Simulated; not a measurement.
Entries from a set of simulations; values are calculated unless marked as measured.

```
! title: From HSE06 to G0W0: P (layers cut from the bulk crystal)
! method: G0W0 on HSE06, plane waves, PAW (and 1 further level or step)
! program: unnamed code
! settings of one run: cutoff 420 eV, 6×8×1 k-mesh, default PAW, empty bands 302, screening cutoff 48 eV, screening contour deformation, QP bands (v2, c2)
! cost: 2 runs, 3.4 min in all on 1 × NVIDIA H100 80GB HBM3 (shared by 6 runs) with 2 threads of AMD EPYC 7R13 (Zen 3), shared host (the runs of this entry)
! notes: In doubt: masses and optical values from hybrid runs of this build are listed as unsure (in some of the runs), which bears on the screening that GW takes from such a start. Values taken over the cell’s volume include its vacuum. The structure was relaxed with PBE-D3(BJ). Limits: coarse mesh for a sheet. Bands and cutoff are finite, so the gap is not at the basis limit. The miss can reach some tenths of an eV and take either sign; the mesh is an error of its own. The mesh in the plane is coarse for a sheet; gap and any exciton binding can still move on denser ones.
! HSE06 gap: 1.41 eV, direct
! G0W0 gap on the mesh: 1.96 eV, from k = Γ to k = Γ
! GW settings: 6×8×1 mesh, 302 empty bands, screening to 48 eV
! known limits: not at the basis limit; coarse mesh for a sheet
CELL_PARAMETERS angstrom
4.43906 0.00000 0.00000
0.00000 3.29706 0.00000
0.00000 0.00000 27.40000
ATOMIC_POSITIONS crystal
P 0.41751 0.39838 0.46128
P 0.08249 0.89838 0.46128
P 0.91751 0.89838 0.53872
P 0.58249 0.39838 0.53872
```

[Paths, hosts, dates, memory and timing lines, banners, echoed tables and standing remarks are left out of the program output.]

[Logs are printed without paths, hosts, clocks, repeated set-up lines and the standing remarks that a program may print on its own settings, such as how far it seeks lower states.]

[Runs of the session that timed out or met a known fault of the program may be left out.]

[Cells called generated may have been cut or substituted from an entry of the Crystallography Open Database or the Materials Project.]

[Hosts, paths, dates, database ids (printed as entryN), source tags and the programs' standing remarks are cut or masked in the printed files.]
